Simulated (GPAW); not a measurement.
Consider CaSi2 (P-3m1).

```xyz
3
Lattice="3.8500 0.0000 0.0000 -1.9250 3.3342 0.0000 0.0000 0.0000 5.2000" Properties=species:S:1:pos:R:3 pbc="T T T"
Ca    0.0000    0.0000    0.0000
Si    1.9250    1.1114    3.1200
Si    0.0000    2.2228    2.0800
```

Absorber: atom 2, with 3 Si at 2.45 Å and 3 Ca at 3.04 Å (distorted octahedral, site symmetry 3m). Method: GPAW, LDA, excited-electron core hole (neutral cell), 9-atom cell with 6.5 Å between holes, 5×5×5 k points, dipole transitions, Gaussian full width 0.9 eV up to 4 eV, rising linearly to 3.5 eV at 25 eV.

**Question.** What does the Si K edge look like?

Main maxima up to 24 eV above the zero (height): 1.0 eV (1.77), 3.9 eV (1.36), 8.2 eV (1.10), 10.4 eV (1.06) and 19.6 eV (0.84). A K edge sees empty p states on the absorber. The total-energy difference is 1843.49 eV. One term is added: -14.86 eV, since the hole is spin-paired here and a spin-polarised one costs that much less in the free atom (computed apart). The photon energy is then 1828.63 eV. The tabulated edge of the element is 1839 eV. The functional leaves an error in such absolute values: in the free atom LDA prices this hole 7.8 eV below PBE (computed apart), and PBE is itself good to a few eV.

The Si K spectrum (energy from the lowest empty level; intensity scaled to a mean of 1 over the first 20 eV; polarised curves are means over the symmetry-equivalent atoms):

```csv
E (eV),isotropic,ε ⊥ c,ε ∥ c
-2.0,0.00,0.00,0.00
-1.0,0.00,0.00,0.00
0.0,0.67,0.69,0.62
1.0,1.77,1.90,1.50
2.0,1.07,1.20,0.82
3.0,0.90,0.97,0.77
4.0,1.36,1.29,1.50
5.0,1.26,1.07,1.63
6.0,1.13,1.12,1.16
7.0,1.08,1.10,1.03
8.0,1.09,1.13,1.00
9.0,1.02,1.14,0.78
10.0,1.04,1.14,0.86
11.0,1.01,1.04,0.96
12.0,0.86,0.88,0.82
13.0,0.78,0.79,0.77
14.0,0.78,0.77,0.81
15.0,0.79,0.78,0.81
16.0,0.77,0.78,0.75
17.0,0.74,0.76,0.68
18.0,0.78,0.81,0.70
19.0,0.83,0.87,0.75
20.0,0.84,0.87,0.78
21.0,0.82,0.81,0.83
22.0,0.79,0.74,0.89
23.0,0.73,0.66,0.88
24.0,0.66,0.59,0.81
25.0,0.62,0.57,0.73
26.0,0.63,0.61,0.69
27.0,0.69,0.68,0.70
28.0,0.74,0.76,0.72
```

The mesh is coarse (0.23 Å⁻¹ between points), so small maxima may be mesh ripples. Lifetime broadening is put in by hand, and intensities beyond about 20 eV depend on it and on the partial waves; weight that the partial waves miss at high energy is lost. The structure is a published determination, not relaxed.

What the underlying runs cost (GPAW, LDA, CaSi2, cutoff 430 eV), all on 4 MPI ranks of Intel Xeon 6975P-C (Granite Rapids), shared host:

| run | atoms | k-mesh | spectrum's k-mesh | empty bands | core hole | wall time |
| --- | --- | --- | --- | --- | --- | --- |
| SCF | 3 | 7×7×5 | – | – | – | 5 s |
| core-level spectrum | 9 | 4×4×4 | 5×5×5 | 122 | XCH | 90 s |

[Banner, clock and machine lines of the logs are left out without a mark of their own.]

[Logs are printed without paths, hosts, clocks, repeated set-up lines and the standing remarks that a program may print on its own settings, such as how far it seeks lower states.]

[Hosts, paths, dates, database ids (printed as entryN), source tags and the programs' standing remarks are cut or masked in the printed files.]

[Lists of maxima count a maximum above −3 eV only where it reaches 4 % of the highest in the window and stands out from its surroundings by 2 % of it (1.5 % where it reaches 55 %); shoulders and weaker maxima are passed over, and of the rest the first, up to two pre-edge ones and the few strongest are named.]
